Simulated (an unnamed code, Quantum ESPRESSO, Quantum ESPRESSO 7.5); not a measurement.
# Pt(100), 7 layers: vacuum level and surface dipole

Wanted: work functions and the surface dipole of Pt(100), 7 layers at several levels, with their cost.

Main program and level: Quantum ESPRESSO 7.5; plane-wave DFT, PBE, GBRV ultrasoft pseudopotentials (cross-check by the unnamed code with PAW datasets).

**Measured values to reproduce.**

“Anisotropic work function of elemental crystals” (2019, arxiv:1902.07811) quotes from earlier work for Pt (clean (100) face, which reconstructs): work function (clean (100) face, which reconstructs) 5.7 eV.

## 1. The structure

The cell holds 7 atoms: 7 Pt. Cell: a = 2.772 Å, b = 2.772 Å, c = 27.760 Å, α = 90.0°, β = 90.0°, γ = 90.0°. It derives from Pt. Vacuum lies along c.

## 2. Relaxing the ions

The free layers are relaxed; atoms flagged 0 0 0 stay at their bulk places.

Contents of relax.in:

```
&control
  prefix = 'relax'
  outdir = './out'
  pseudo_dir = './pseudo'
  nstep = 40
  forc_conv_thr = 0.001
  calculation = 'relax'
/
&system
  ibrav = 0
  nat = 7
  ntyp = 1
  ecutwfc = 40
  ecutrho = 200
  occupations = 'smearing'
  smearing = 'mv'
  degauss = 0.02
/
&electrons
  conv_thr = 1e-07
  mixing_beta = 0.4
  electron_maxstep = 120
  mixing_mode = 'local-TF'
/
&ions
/
ATOMIC_SPECIES
  Pt  195.0840  pt_pbe_v1.4.uspp.F.UPF
CELL_PARAMETERS angstrom
  2.77185858225127 0.00000000000000 0.00000000000000
  0.00000000000000 2.77185858225127 0.00000000000000
  0.00000000000000 0.00000000000000 27.76000000000000
ATOMIC_POSITIONS crystal
  Pt  0.000000000000 0.000000000000 0.288184438040
  Pt  0.500000000000 0.500000000000 0.358789625360
  Pt  0.000000000000 0.000000000000 0.429394812680 0 0 0
  Pt  0.500000000000 0.500000000000 0.500000000000 0 0 0
  Pt  0.000000000000 0.000000000000 0.570605187320 0 0 0
  Pt  0.500000000000 0.500000000000 0.641210374640
  Pt  0.000000000000 0.000000000000 0.711815561960
K_POINTS automatic
  10 10 1 0 0 0
```

Started as:

```bash
$ OMP_NUM_THREADS=1 mpirun -n 8 pw.x -nk 4 -in relax.in > relax.out
```

What it wrote:

```text
Program PWSCF v.7.5 starts
[citation notice left out]

     Parallel version (MPI & OpenMP), running on       8 processor cores
     Number of MPI processes:                 8
     Threads/MPI process:                     1

     MPI processes distributed on     1 nodes
[...]
Current dimensions of program PWSCF are:
     Max number of different atomic species (ntypx) = 10
     Max number of k-points (npk) =  40000
     Max angular momentum in pseudopotentials (lmaxx) =  4
     Message from routine setup:
     using ibrav=0 with symmetry is DISCOURAGED, use correct ibrav instead

     K-points division:     npool     =       4
     R & G space division:  proc/nbgrp/npool/nimage =       2
     Subspace diagonalization in iterative solution of the eigenvalue problem:
     a serial algorithm will be used

     Parallelization info
     --------------------
     sticks:   dense  smooth     PW     G-vecs:    dense   smooth      PW
     Min         218     174     54                34442    24632    4440
     Max         219     175     55                34455    24647    4467
     Sum         437     349    109                68897    49279    8907

     Using Slab Decomposition

     bravais-lattice index     =            0
     lattice parameter (alat)  =       5.2381  a.u.
     unit-cell volume          =    1439.3228 (a.u.)^3
     number of atoms/cell      =            7
     number of atomic types    =            1
     number of electrons       =       112.00
     number of Kohn-Sham states=           67
     kinetic-energy cutoff     =      40.0000  Ry
     charge density cutoff     =     200.0000  Ry
     scf convergence threshold =      1.0E-07
     mixing beta               =       0.4000
     number of iterations used =            8  local-TF  mixing
     energy convergence thresh.=      1.0E-04
     force convergence thresh. =      1.0E-03
     Exchange-correlation=  SLA  PW   PBX  PBC
                           (   1   4   3   4   0   0   0)
     nstep                     =           40

     celldm(1)=   5.238054  celldm(2)=   0.000000  celldm(3)=   0.000000
     celldm(4)=   0.000000  celldm(5)=   0.000000  celldm(6)=   0.000000

     crystal axes: (cart. coord. in units of alat)
               a(1) = (   1.000000   0.000000   0.000000 )
               a(2) = (   0.000000   1.000000   0.000000 )
               a(3) = (   0.000000   0.000000  10.014941 )

     reciprocal axes: (cart. coord. in units 2 pi/alat)
               b(1) = (  1.000000  0.000000  0.000000 )
               b(2) = (  0.000000  1.000000  0.000000 )
               b(3) = (  0.000000  0.000000  0.099851 )

     PseudoPot. # 1 for Pt read from file:
     ./pseudo/pt_pbe_v1.4.uspp.F.UPF
     Pseudo is Ultrasoft + core correction, Zval = 16.0
     Generated by new atomic code, or converted to UPF format
     Using radial grid of  985 points,  6 beta functions with:
                l(1) =   0
                l(2) =   0
                l(3) =   1
                l(4) =   1
                l(5) =   2
                l(6) =   2
     Q(r) pseudized with  8 coefficients,  rinner =    1.300   1.300   1.300
                                                       1.300   1.300

     atomic species   valence    mass     pseudopotential
     Pt               16.00   195.08400     Pt( 1.00)

     16 Sym. Ops., with inversion, found

   Cartesian axes

     site n.     atom                  positions (alat units)
         1        Pt     tau(   1) = (   0.0000000   0.0000000   2.8861501  )
         2        Pt     tau(   2) = (   0.5000000   0.5000000   3.5932569  )
         3        Pt     tau(   3) = (   0.0000000   0.0000000   4.3003637  )
         4        Pt     tau(   4) = (   0.5000000   0.5000000   5.0074705  )
         5        Pt     tau(   5) = (   0.0000000   0.0000000   5.7145773  )
         6        Pt     tau(   6) = (   0.5000000   0.5000000   6.4216840  )
         7        Pt     tau(   7) = (   0.0000000   0.0000000   7.1287908  )

     number of k points=    21  Marzari-Vanderbilt smearing, width (Ry)=  0.0200
                       cart. coord. in units 2pi/alat
        k(    1) = (   0.0000000   0.0000000   0.0000000), wk =   0.0200000
        k(    2) = (   0.0000000   0.1000000   0.0000000), wk =   0.0800000
        k(    3) = (   0.0000000   0.2000000   0.0000000), wk =   0.0800000
        k(    4) = (   0.0000000   0.3000000   0.0000000), wk =   0.0800000
        k(    5) = (   0.0000000   0.4000000   0.0000000), wk =   0.0800000
        k(    6) = (   0.0000000  -0.5000000   0.0000000), wk =   0.0400000
        k(    7) = (   0.1000000   0.1000000   0.0000000), wk =   0.0800000
        k(    8) = (   0.1000000   0.2000000   0.0000000), wk =   0.1600000
        k(    9) = (   0.1000000   0.3000000   0.0000000), wk =   0.1600000
        k(   10) = (   0.1000000   0.4000000   0.0000000), wk =   0.1600000
[...]
k(   21) = (  -0.5000000  -0.5000000   0.0000000), wk =   0.0200000

     Dense  grid:    68897 G-vectors     FFT dimensions: (  24,  24, 240)

     Smooth grid:    49279 G-vectors     FFT dimensions: (  24,  24, 216)

     Estimated max dynamical RAM per process >      75.27 MB

     Estimated total dynamical RAM >     551.73 MB

     Initial potential from superposition of free atoms

     starting charge     108.4999, renormalised to     112.0000

     negative rho (up, down):  1.372E+00 0.000E+00
     Starting wfcs are   84 randomized atomic wfcs

     total cpu time spent up to now is        1.1 secs

     per-process dynamical memory:    56.1 Mb

     Self-consistent Calculation

     iteration #  1     ecut=    40.00 Ry     beta= 0.40
     Davidson diagonalization with overlap
     ethr =  1.00E-02,  avg # of iterations =  5.6

     negative rho (up, down):  1.292E+00 0.000E+00

     total cpu time spent up to now is        3.8 secs

     total energy              =   -1474.99693532 Ry
     estimated scf accuracy    <      20.64189403 Ry

     iteration #  2     ecut=    40.00 Ry     beta= 0.40
[...]
negative rho (up, down):  1.253E+00 0.000E+00

[...]
total energy              =   -1474.66339684 Ry
     estimated scf accuracy    <       2.52194592 Ry

     iteration #  3     ecut=    40.00 Ry     beta= 0.40
[...]
negative rho (up, down):  1.248E+00 0.000E+00

[...]
total energy              =   -1474.67200031 Ry
     estimated scf accuracy    <       0.45678037 Ry

     iteration #  4     ecut=    40.00 Ry     beta= 0.40
[...]
The total energy is F=E-TS. E is the sum of the following terms:
     one-electron contribution =  -13119.21095954 Ry
     hartree contribution      =    6603.55675088 Ry
     xc contribution           =    -398.26477559 Ry
     ewald contribution        =    5439.19335702 Ry

     convergence has been achieved in   9 iterations

     negative rho (up, down):  1.280E+00 0.000E+00

     Forces acting on atoms (cartesian axes, Ry/au):

     atom    1 type  1   force =     0.00000000    0.00000000   -0.00531167
     atom    2 type  1   force =     0.00000000    0.00000000   -0.00837750
     atom    3 type  1   force =     0.00000000    0.00000000   -0.00393154
     atom    4 type  1   force =     0.00000000    0.00000000    0.00000000
     atom    5 type  1   force =     0.00000000    0.00000000    0.00393154
     atom    6 type  1   force =     0.00000000    0.00000000    0.00837750
     atom    7 type  1   force =     0.00000000    0.00000000    0.00531167

     Total force =     0.014028     Total SCF correction =     0.000375
     Energy error            =      2.5E-04 Ry
     Gradient error          =      8.4E-03 Ry/Bohr

     number of scf cycles    =   2
     number of bfgs steps    =   1

     energy             old  =   -1474.7270202176 Ry
     energy             new  =   -1474.7272706536 Ry

     CASE: energy            _new < energy            _old

     WARNING: bfgs curvature condition failed, Theta= 0.958
     new trust radius        =       0.0119040516 bohr
     new conv_thr            =       0.0000000025 Ry

ATOMIC_POSITIONS (crystal)
Pt               0.0000000000        0.0000000000        0.2879645024
Pt               0.5000000000        0.5000000000        0.3583564108
Pt               0.0000000000        0.0000000000        0.4293948127    0   0   0
Pt               0.5000000000        0.5000000000        0.5000000000    0   0   0
Pt               0.0000000000        0.0000000000        0.5706051873    0   0   0
Pt               0.5000000000        0.5000000000        0.6416435892
Pt               0.0000000000        0.0000000000        0.7120354976

[...]
NEW-OLD atomic charge density approx. for the potential

     negative rho (up, down):  1.282E+00 0.000E+00

     total cpu time spent up to now is       55.2 secs

     per-process dynamical memory:    86.9 Mb

     Self-consistent Calculation

     iteration #  1     ecut=    40.00 Ry     beta= 0.40
     Davidson diagonalization with overlap
     ethr =  1.00E-06,  avg # of iterations =  5.0

     negative rho (up, down):  1.282E+00 0.000E+00

     total cpu time spent up to now is       59.6 secs

     total energy              =   -1474.72670509 Ry
     estimated scf accuracy    <       0.04622286 Ry

[...]
iteration # 11     ecut=    40.00 Ry     beta= 0.40
[...]
negative rho (up, down):  1.282E+00 0.000E+00

[...]
End of self-consistent calculation

[...]
the Fermi energy is     8.2786 ev

!    total energy              =   -1474.72752070 Ry
     estimated scf accuracy    <          2.4E-09 Ry
     smearing contrib. (-TS)   =      -0.00163371 Ry
     internal energy E=F+TS    =   -1474.72588699 Ry

     The total energy is F=E-TS. E is the sum of the following terms:
     one-electron contribution =  -13098.00306003 Ry
     hartree contribution      =    6592.95752318 Ry
     xc contribution           =    -398.25978176 Ry
     ewald contribution        =    5428.57943162 Ry

     convergence has been achieved in  11 iterations

     negative rho (up, down):  1.282E+00 0.000E+00

     Forces acting on atoms (cartesian axes, Ry/au):

     atom    1 type  1   force =     0.00000000    0.00000000   -0.00587104
     atom    2 type  1   force =     0.00000000    0.00000000   -0.00600060
     atom    3 type  1   force =     0.00000000    0.00000000   -0.00556935
     atom    4 type  1   force =     0.00000000    0.00000000    0.00000000
     atom    5 type  1   force =     0.00000000    0.00000000    0.00556935
     atom    6 type  1   force =     0.00000000    0.00000000    0.00600060
     atom    7 type  1   force =     0.00000000    0.00000000    0.00587104

     Total force =     0.011872     Total SCF correction =     0.000267
     Energy error            =      2.5E-04 Ry
     Gradient error          =      6.0E-03 Ry/Bohr

     number of scf cycles    =   3
     number of bfgs steps    =   2

     energy             old  =   -1474.7272706536 Ry
     energy             new  =   -1474.7275207016 Ry

     CASE: energy            _new < energy            _old

     new trust radius        =       0.0178560774 bohr
     new conv_thr            =       0.0000000025 Ry

ATOMIC_POSITIONS (crystal)
Pt               0.0000000000        0.0000000000        0.2877028661
Pt               0.5000000000        0.5000000000        0.3580160279
Pt               0.0000000000        0.0000000000        0.4293948127    0   0   0
Pt               0.5000000000        0.5000000000        0.5000000000    0   0   0
Pt               0.0000000000        0.0000000000        0.5706051873    0   0   0
Pt               0.5000000000        0.5000000000        0.6419839721
Pt               0.0000000000        0.0000000000        0.7122971339

[...]
NEW-OLD atomic charge density approx. for the potential

     negative rho (up, down):  1.282E+00 0.000E+00

     total cpu time spent up to now is       80.6 secs

     per-process dynamical memory:    87.3 Mb

[...]
!    total energy              =   -1474.72784825 Ry
[...]
Total force =     0.009870     Total SCF correction =     0.000233
[...]
number of bfgs steps    =   3
[...]
energy             new  =   -1474.7278482493 Ry
[...]
new trust radius        =       0.0267841161 bohr
[...]
!    total energy              =   -1474.72822623 Ry
[...]
Total force =     0.008986     Total SCF correction =     0.000139
[...]
number of bfgs steps    =   4
[...]
energy             new  =   -1474.7282262331 Ry
[...]
new trust radius        =       0.0401761742 bohr
[...]
Self-consistent Calculation

     iteration #  1     ecut=    40.00 Ry     beta= 0.40
     Davidson diagonalization with overlap
     ethr =  1.00E-06,  avg # of iterations =  7.7

     negative rho (up, down):  1.263E+00 0.000E+00

     total cpu time spent up to now is      146.0 secs

     total energy              =   -1474.71861214 Ry
     estimated scf accuracy    <       0.60222656 Ry

[...]
iteration # 13     ecut=    40.00 Ry     beta= 0.40
[...]
negative rho (up, down):  1.263E+00 0.000E+00

[...]
End of self-consistent calculation

          k = 0.0000 0.0000 0.0000 (  6169 PWs)   bands (ev):

   -44.7255 -44.6388 -44.5462 -44.4712 -44.4712 -44.4423 -44.4220 -44.4220
   -44.3825 -44.3825 -44.3520 -44.3452 -44.3452 -44.3211 -44.3211 -43.7949
   -43.7949 -43.7949 -43.7949 -43.7047 -43.7047  -1.6348  -0.8532   0.1268
     1.1670   1.3236   1.8106   1.8995   1.9839   2.1819   2.5927   3.1694
     3.8021   4.2192   4.4092   4.6796   4.6796   5.1501   5.1501   5.4523
     5.7234   5.7392   5.7392   6.1080   6.3114   6.5627   6.5627   6.5767
     6.7655   7.0345   7.2990   7.4966   7.4966   7.5889   7.6483   8.0308
     8.2117   8.2117   8.3319   8.3661   8.6221   8.6221   9.3498  10.0802
    13.2656  13.7583  14.5870

          k = 0.0000 0.1000 0.0000 (  6193 PWs)   bands (ev):

   -44.7163 -44.6398 -44.5580 -44.4867 -44.4679 -44.4657 -44.4321 -44.4182
   -44.3884 -44.3851 -44.3804 -44.3453 -44.3448 -44.3383 -44.3226 -43.8181
   -43.8181 -43.7934 -43.7934 -43.7027 -43.7027  -1.3735  -0.6134   0.3389
     1.3578   1.5090   1.9867   2.0804   2.1709   2.3548   2.7486
[key lines of the parts left out:]
total energy              =   -1474.72851473 Ry
the Fermi energy is     8.2734 ev
convergence has been achieved in  13 iterations
```

Run time: 4.1 min. Hardware: 8 MPI ranks of Arm Neoverse V2, shared host; peak memory 0.86 GiB.

The steps of the relaxation:

| step | energy less that of the first step (eV) | largest force (eV/Å) |
| --- | --- | --- |
| 1 | 0.0000 | 0.2782 |
| 2 | -0.0034 | 0.2154 |
| 3 | -0.0068 | 0.1543 |
| 4 | -0.0113 | 0.1625 |
| 5 | -0.0164 | 0.1620 |
| 6 | -0.0203 | 0.1327 |
| 7 | -0.0217 | 0.1083 |
| 8 | -0.0227 | 0.0605 |
| 9 | -0.0230 | 0.0165 |

The atoms that moved most (Å):

| atom | dx | dy | dz | length |
| --- | --- | --- | --- | --- |
| Pt1 | 0.000 | 0.000 | -0.072 | 0.072 |
| Pt7 | 0.000 | 0.000 | 0.072 | 0.072 |
| Pt6 | 0.000 | 0.000 | 0.059 | 0.059 |
| Pt2 | 0.000 | 0.000 | -0.059 | 0.059 |

The relaxation lowers the energy by 3 meV an atom. On the free atoms the largest force ends at 0.016 eV/Å.

Numbers from this step:

| Item | Value |
| --- | --- |
| free energy | -20064.7063 eV |
| Fermi energy | 8.261 eV |

(Part 1 of 6 ends here.)

[Logs are printed without paths, hosts, clocks, repeated set-up lines and the standing remarks that a program may print on its own settings, such as how far it seeks lower states.]

[Hosts, paths, dates, database ids (printed as entryN), source tags and the programs' standing remarks are cut or masked in the printed files.]

[Maps of the electrostatic potential energy from the unnamed code leave out the sawtooth potential of an applied field or a dipole correction, so their vacuum need not be flat; planar profiles and work functions include it.]
